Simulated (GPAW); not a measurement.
**Cu3N: optical spectrum from first principles**

Wanted: where Cu3N starts to absorb, how strongly, and its refractive index. The cell comes from an older database entry, whose edges can differ from later determinations, mostly by under a per cent.

Calculated with GPAW 26.7.0; DFT, LDA, plane-wave PAW (GPAW data sets), scalar-relativistic, RPA, optical limit.

The database entry behind the starting cell differs from later determinations by our own check (0.1 to 0.3 % short, probably kX units), so it need not match the best structure at ambient conditions.

## (1) The starting structure

It takes space group Pm-3m (No. 221, cubic). Conventional cell: a = 3.807 Å, b = 3.807 Å, c = 3.807 Å, α = 90.00°, β = 90.00°, γ = 90.00°. Cu has 2 N at 1.90 Å nearest. Nearest to N lie 6 Cu at 1.90 Å. Farther neighbours and most contacts between anions are not listed.

## (2) Ground state

First the ground state: is it a metal or has it a gap?

This step: DFT, LDA, plane-wave PAW (GPAW data sets), scalar-relativistic, ground state (GPAW 26.7.0).

File gs.py:

```python
from ase import Atoms
from ase.dft.bandgap import bandgap
from gpaw import GPAW, PW, FermiDirac

atoms = Atoms(['Cu', 'Cu', 'Cu', 'N'],
              cell=[[3.807000000000, 0.000000000000, 0.000000000000],
                    [0.000000000000, 3.807000000000, 0.000000000000],
                    [0.000000000000, 0.000000000000, 3.807000000000]],
              scaled_positions=[[0.000000000000, 0.000000000000, 0.500000000000],
                                [0.000000000000, 0.500000000000, 0.000000000000],
                                [0.500000000000, 0.000000000000, 0.000000000000],
                                [0.000000000000, 0.000000000000, 0.000000000000]],
              pbc=[True, True, True])
atoms.calc = GPAW(mode=PW(400), xc='LDA', kpts={'size': (6, 6, 6), 'gamma': True},
                  occupations=FermiDirac(0.05), maxiter=150, txt='gs.txt')
print('energy (eV)', atoms.get_potential_energy())
print('Fermi level (eV)', atoms.calc.get_fermi_level())
print('valence electrons', atoms.calc.get_number_of_electrons())
print('gap (eV)', bandgap(atoms.calc, output=None)[0])
print('direct gap (eV)', bandgap(atoms.calc, direct=True, output=None)[0])
atoms.calc.write('gs.gpw')
```

The run is started by

```console
OMP_NUM_THREADS=1 python gs.py
```

Numbers of over 12 decimals in the logs are rounded to 6 here.

The program printed:

```text
__  _  _
 | _ |_)|_||  |
 |__||  | ||/\| - 26.7.0

Versions:
  Python: 3.12.14
  ASE:    3.29.0
  Numpy:  2.5.5
  Scipy:  1.18.1
  Libxc:  7.0.0

Input parameters:
  mode=PW(ecut=400.0),
  kpts=MonkhorstPack(size=(6, 6, 6), gamma=True),
  maxiter=150,
  occupations=Occupations(name='fermi-dirac', width=0.05, fixmagmom=False),
  xc=XC(name='LDA')

Diagonalizing LCAO Hamiltonian
Converting LCAO to pw mode
   .--------.
  /|        |
 * |        |
 | |        |
 | |        |
 Cu.--------.
 |Cu       /
 N---Cu---*

Atoms  # Å, Bohr magnetons
|   | symbol |        x |        y |        z |    initial magnetic moments |
| 0 |     Cu | 0.000000 | 0.000000 | 1.903500 | ( 0.0000,  0.0000,  0.0000) |
| 1 |     Cu | 0.000000 | 1.903500 | 0.000000 | ( 0.0000,  0.0000,  0.0000) |
| 2 |     Cu | 1.903500 | 0.000000 | 0.000000 | ( 0.0000,  0.0000,  0.0000) |
| 3 |      N | 0.000000 | 0.000000 | 0.000000 | ( 0.0000,  0.0000,  0.0000) |

Unit cell  # Å
| periodic |        x |        y |        z |  lengths |    angles |
|      yes | 3.807000 | 0.000000 | 0.000000 | 3.807000 | 90.000000 |
|      yes | 0.000000 | 3.807000 | 0.000000 | 3.807000 | 90.000000 |
|      yes | 0.000000 | 0.000000 | 3.807000 | 3.807000 | 90.000000 |

Number of symmetries: 48
Symmetry operations  # r_c * U_cc + t_c -> r_c
|    | kind |            matrix            |
|  0 |  E   |  1, 0, 0,  0, 1, 0,  0, 0, 1 |
|  1 |  σ   |  1, 0, 0,  0, 1, 0,  0, 0,-1 |
|  2 |  σ   |  1, 0, 0,  0, 0, 1,  0, 1, 0 |
|  3 |  C4  |  1, 0, 0,  0, 0, 1,  0,-1, 0 |
|  4 |  C4  |  1, 0, 0,  0, 0,-1,  0, 1, 0 |
|  5 |  σ   |  1, 0, 0,  0, 0,-1,  0,-1, 0 |
|  6 |  σ   |  1, 0, 0,  0,-1, 0,  0, 0, 1 |
|  7 |  C2  |  1, 0, 0,  0,-1, 0,  0, 0,-1 |
|  8 |  σ   |  0, 1, 0,  1, 0, 0,  0, 0, 1 |
|  9 |  C2  |  0, 1, 0,  1, 0, 0,  0, 0,-1 |
| 10 |  C3  |  0, 1, 0,  0, 0, 1,  1, 0, 0 |
| 11 |  S6  |  0, 1, 0,  0, 0, 1, -1, 0, 0 |
| 12 |  S6  |  0, 1, 0,  0, 0,-1,  1, 0, 0 |
| 13 |  C3  |  0, 1, 0,  0, 0,-1, -1, 0, 0 |
| 14 |  C4  |  0, 1, 0, -1, 0, 0,  0, 0, 1 |
| 15 |  S4  |  0, 1, 0, -1, 0, 0,  0, 0,-1 |
| 16 |  C3  |  0, 0, 1,  1, 0, 0,  0, 1, 0 |
| 17 |  S6  |  0, 0, 1,  1, 0, 0,  0,-1, 0 |
| 18 |  σ   |  0, 0, 1,  0, 1, 0,  1, 0, 0 |
| 19 |  C4  |  0, 0, 1,  0, 1, 0, -1, 0, 0 |
| 20 |  C2  |  0, 0, 1,  0,-1, 0,  1, 0, 0 |
| 21 |  S4  |  0, 0, 1,  0,-1, 0, -1, 0, 0 |
| 22 |  S6  |  0, 0, 1, -1, 0, 0,  0, 1, 0 |
| 23 |  C3  |  0, 0, 1, -1, 0, 0,  0,-1, 0 |
| 24 |  S6  |  0, 0,-1,  1, 0, 0,  0, 1, 0 |
| 25 |  C3  |  0, 0,-1,  1, 0, 0,  0,-1, 0 |
| 26 |  C4  |  0, 0,-1,  0, 1, 0,  1, 0, 0 |
| 27 |  σ   |  0, 0,-1,  0, 1, 0, -1, 0, 0 |
| 28 |  S4  |  0, 0,-1,  0,-1, 0,  1, 0, 0 |
| 29 |  C2  |  0, 0,-1,  0,-1, 0, -1, 0, 0 |
| 30 |  C3  |  0, 0,-1, -1, 0, 0,  0, 1, 0 |
| 31 |  S6  |  0, 0,-1, -1, 0, 0,  0,-1, 0 |
| 32 |  C4  |  0,-1, 0,  1, 0, 0,  0, 0, 1 |
| 33 |  S4  |  0,-1, 0,  1, 0, 0,  0, 0,-1 |
| 34 |  S6  |  0,-1, 0,  0, 0, 1,  1, 0, 0 |
| 35 |  C3  |  0,-1, 0,  0, 0, 1, -1, 0, 0 |
| 36 |  C3  |  0,-1, 0,  0, 0,-1,  1, 0, 0 |
| 37 |  S6  |  0,-1, 0,  0, 0,-1, -1, 0, 0 |
| 38 |  σ   |  0,-1, 0, -1, 0, 0,  0, 0, 1 |
| 39 |  C2  |  0,-1, 0, -1, 0, 0,  0, 0,-1 |
| 40 |  σ   | -1, 0, 0,  0, 1, 0,  0, 0, 1 |
| 41 |  C2  | -1, 0, 0,  0, 1, 0,  0, 0,-1 |
| 42 |  C2  | -1, 0, 0,  0, 0, 1,  0, 1, 0 |
| 43 |  S4  | -1, 0, 0,  0, 0, 1,  0,-1, 0 |
| 44 |  S4  | -1, 0, 0,  0, 0,-1,  0, 1, 0 |
| 45 |  C2  | -1, 0, 0,  0, 0,-1,  0,-1, 0 |
| 46 |  C2  | -1, 0, 0,  0,-1, 0,  0, 0, 1 |
| 47 |  i   | -1, 0, 0,  0,-1, 0,  0, 0,-1 |

BZ-sampling:
  Number of BZ points: 216
  Number of IBZ points: 20

  Monkhorst-Pack size: [6, 6, 6]
  Monkhorst-Pack shift: [0.083333, 0.083333, 0.083333]

K-points  # in reciprocal-cell coordinates
|     |                                coordinates |     weight |
|   0 | (  0.00000000,   0.00000000,   0.00000000) | 0.00462963 |
|   1 | (  0.16666667,   0.00000000,   0.00000000) | 0.02777778 |
|   2 | (  0.16666667,   0.16666667,   0.00000000) | 0.05555556 |
|   3 | (  0.16666667,   0.16666667,   0.16666667) | 0.03703704 |
|   4 | (  0.33333333,   0.00000000,   0.00000000) | 0.02777778 |
|   5 | (  0.33333333,   0.16666667,   0.00000000) | 0.11111111 |
|   6 | (  0.33333333,   0.16666667,   0.16666667) | 0.11111111 |
|   7 | (  0.33333333,   0.33333333,   0.00000000) | 0.05555556 |
|   8 | (  0.33333333,   0.33333333,   0.16666667) | 0.11111111 |
|   9 | (  0.33333333,   0.33333333,   0.33333333) | 0.03703704 |
| ... |                                            |            |
|  19 | (  0.50000000,   0.50000000,   0.50000000) | 0.00462963 |

Plane wave coefficients: 1024
Cutoff: 400.0 eV

Spin-components: 1 (collinear spins)
Bands:           27
Projectors:      23
Spin-degeneracy: 2
Datatype:        complex128

Parallelization:
  kpt:    1
  domain: 1
  band:   1

Density:
  Valence electrons: 38.0
  Components: 1
  Grid points: [18 18 18]
  Charge: 0.0  # |e|

Potential:
  Grid points: [18 18 18]

species:
  Cu:
    name:    Copper
    id:
    Z:       29.0
    valence: 11
    core:    18
    charge:  0.0  # [|e|]
    compensation charges:
      type: gauss
      rc: 0.33  # [Å]
      lmax: 2
    cutoffs:
      filter: 2.06  # [Å]
      core: 2.43  # [Å]
    projectors
    | kind |    occ | energy [eV] | rcut [Å] |
    |   4s |  1.000 |      -4.857 |    1.164 |
    |   4p |  0.000 |      -0.783 |    1.164 |
    |   3d | 10.000 |      -5.324 |    1.058 |
    |    s |        |      22.354 |    1.164 |
    |    p |        |      26.429 |    1.164 |
    |    d |        |      21.887 |    1.058 |

    Using partial waves for Cu as LCAO basis

  N:
    name:    Nitrogen
    id:
    Z:       7.0
    valence: 5
    core:    2
    charge:  0.0  # [|e|]
    compensation charges:
      type: gauss
      rc: 0.18  # [Å]
      lmax: 2
    cutoffs:
      filter: 1.11  # [Å]
      core: 0.96  # [Å]
    projectors
    | kind |    occ | energy [eV] | rcut [Å] |
    |   2s |  2.000 |     -18.420 |    0.603 |
    |   2p |  3.000 |      -7.237 |    0.529 |
    |    s |        |       8.791 |    0.603 |
    |    p |        |      19.974 |    0.529 |
    |    d |        |       0.000 |    0.577 |

    Using partial waves for N as LCAO basis

Reference energy: -136324.165586  # eV

eigensolver:
  PPCG
  Converge bands: occupied
  niter=2

density mixing:
  MSR1-Mixer
  Pratt-step length: 0.05
  Maximum mixing coefficient: 0.75
  Old densities: 10
  SVD Regularization: 0.005
  Good broyden scale: 1.0
  Trust region scale: 1.0
  Backstep threshold: 4.0
  History deletion threshold: 6.0
  Fourier metric: weight=20.0, sigma=0.015

occupation numbers:
  Fermi-Dirac:
    width: 0.0500  # eV

poisson solver:
  ecut: 3200.0  # eV

xc functional:
  name: None

convergence criteria:
- Maximum [total energy] change in last 3 cyles: 0.0005 eV / valence electron
- Maximum integral of absolute [dens]ity change: 0.0001 electrons / valence electron
- Maximum integral of absolute [eigenst]ate change: 4e-08 eV^2 / valence electron
maximum number of iterations: 150

SCF iterations
|iter     |      energy | eigst |  dens |
|iter:   1||  -23.585421 | +0.37 |       |
|iter:   2||  -21.916473 | -1.47 | -0.91 |
|iter:   3||  -19.694588 | -0.76 | -1.03 |
|iter:   4||  -19.612008 | -2.77 | -1.71 |
|iter:   5||  -19.556209 | -2.84 | -1.86 |
|iter:   6||  -19.549972 | -4.16 | -2.39 |
|iter:   7||  -19.549854c| -5.33 | -3.07 |
|iter:   8||  -19.549838c| -5.50 | -3.39 |
|iter:   9||  -19.549838c| -7.36 | -4.35c|
|iter:  10||  -19.549838c| -7.86c| -4.88c|

Converged in 10 steps
SCF loop duration: 16.271 s (1.627 s/step)
Energy contributions relative to reference atoms: (reference = -136324.165586)

Energy contributions:
  Kinetic:         -27.535966
  Coulomb:          21.104749
  Zero:              0.418995
  External:          0.000000
  Xc:              -13.536667
  Entropy:          -0.001899
  Spinorbit:         0.000000
  ----------------------------
  Free energy:     -19.550788
  Extrapolated:    -19.549838

dipole moment: (-26.092534, -26.092534, -26.092534)  # |e|*Ang

Fermi level: 5.248
Eigenvalues  # (at kpt = [0.000, 0.000, 0.000])
| band index |      eig [eV] | occ [0-2] |
|          0 |       -11.924 |     2.000 |
|        ... |               |           |
|         11 |         2.508 |     2.000 |
|         12 |         2.775 |     2.000 |
|         13 |         2.775 |     2.000 |
|         14 |         2.775 |     2.000 |
|         15 |         3.307 |     2.000 |
|         16 |         3.307 |     2.000 |
|         17 |         3.307 |     2.000 |
|         18 |         3.351 |     2.000 |
|         19 |         6.077 |     0.000 |
|         20 |        10.358 |     0.000 |
|         21 |        10.358 |     0.000 |
|         22 |        11.799 |     0.000 |
|         23 |        11.799 |     0.000 |
|         24 |        11.799 |     0.000 |
|         25 |        17.328 |     0.000 |
|         26 |        17.328 |     0.000 |

Gap: 0.163 eV
Transition (v -> c):
  (s=0, k=19, n=18, [0.50, 0.50, 0.50]) -> (s=0, k=16, n=19, [0.50, 0.50, 0.00])
Direct/indirect transitions are different
Direct gap: 0.701 eV
Transition at: (s=0, k=18, n=18, [0.50, 0.50, 0.33])

--- standard output ---
energy (eV) -19.549838
Fermi level (eV) 5.248225
valence electrons 38.0
gap (eV) 0.162534
direct gap (eV) 0.701473
```

It took 19 s on 1 thread of Arm Neoverse N1, shared host; peak memory 0.14 GiB.

Read-outs, printed or worked out from the files:

| Property | Result |
| --- | --- |
| energy | -19.55 eV |
| Fermi energy | 5.248 eV |
| gap on the k-mesh | 0.1625 eV |
| direct gap on the mesh | 0.7015 eV |
| electrons | 38 |

There is a gap, 0.16 eV on this mesh (points off the mesh can give less), so no carriers' term is needed.

## (3) Bands for the response

The response needs many more empty bands than the density does.

This step: DFT, LDA, plane-wave PAW (GPAW data sets), scalar-relativistic, bands at fixed density (GPAW 26.7.0).

File nscf.py:

```python
from ase.dft.bandgap import bandgap
from gpaw import GPAW, FermiDirac

calc = GPAW('gs.gpw').fixed_density(kpts={'size': (8, 8, 8), 'gamma': True}, nbands=53, convergence={'bands': 47},
                                    occupations=FermiDirac(0.001), txt='nscf.txt')
print('gap (eV)', bandgap(calc, output=None)[0])
print('direct gap (eV)', bandgap(calc, direct=True, output=None)[0])
print('top band over the Fermi level (eV)', min(calc.get_eigenvalues(kpt=k)[46] for k in range(len(calc.get_ibz_k_points()))) - calc.get_fermi_level())
calc.write('full.gpw', mode='all')
```

The run is started by

```console
OMP_NUM_THREADS=1 python nscf.py
```

The program printed:

```text
Diagonalizing LCAO Hamiltonian
Converting LCAO to pw mode
convergence criteria:
- Maximum integral of absolute [eigenst]ate change: 4e-08 eV^2 / valence electron
maximum number of iterations: 150

SCF iterations
|iter     |      energy | eigst |  dens |
|iter:   1||             | +3.05 |       |
|iter:   2||             | +1.84 |       |
|iter:   3||             | +0.81 |       |
|iter:   4||             | -0.35 |       |
|iter:   5||             | -1.23 |       |
|iter:   6||             | -2.21 |       |
|iter:   7||             | -3.01 |       |
|iter:   8||             | -3.92 |       |
|iter:   9||             | -4.69 |       |
|iter:  10||             | -5.51 |       |
|iter:  11||             | -6.26 |       |
|iter:  12||             | -6.91 |       |
|iter:  13||             | -7.45c|       |
SCF steps: 13
  __  _  _
 | _ |_)|_||  |
 |__||  | ||/\| - 26.7.0

Versions:
  Python: 3.12.14
  ASE:    3.29.0
  Numpy:  2.5.5
  Scipy:  1.18.1
  Libxc:  7.0.0

Input parameters:
  mode=PW(ecut=400.0),
  convergence={'bands': 47},
  gpts=array([18, 18, 18]),
  kpts=MonkhorstPack(size=(8, 8, 8), gamma=True),
  maxiter=150,
  nbands=53,
  occupations=Occupations(name='fermi-dirac', width=0.001, fixmagmom=False),
  parallel={},
  xc=XC(name='LDA')

--- standard output ---
gap (eV) 0.162534
direct gap (eV) 0.687869
top band over the Fermi level (eV) 26.840771
```

Wall time 71 s (1 thread); peak memory 0.18 GiB.

Read-outs, printed or worked out from the files:

```
direct gap on the mesh : 0.6879 eV
```

(Part 1 of 2 ends here.)

[Machine, clock and banner lines and Python warnings are left out of the logs.]

[Logs are printed without paths, hosts, clocks, repeated set-up lines and the standing remarks that a program may print on its own settings, such as how far it seeks lower states.]

[Hosts, paths, dates, database ids (printed as entryN), source tags and the programs' standing remarks are cut or masked in the printed files.]
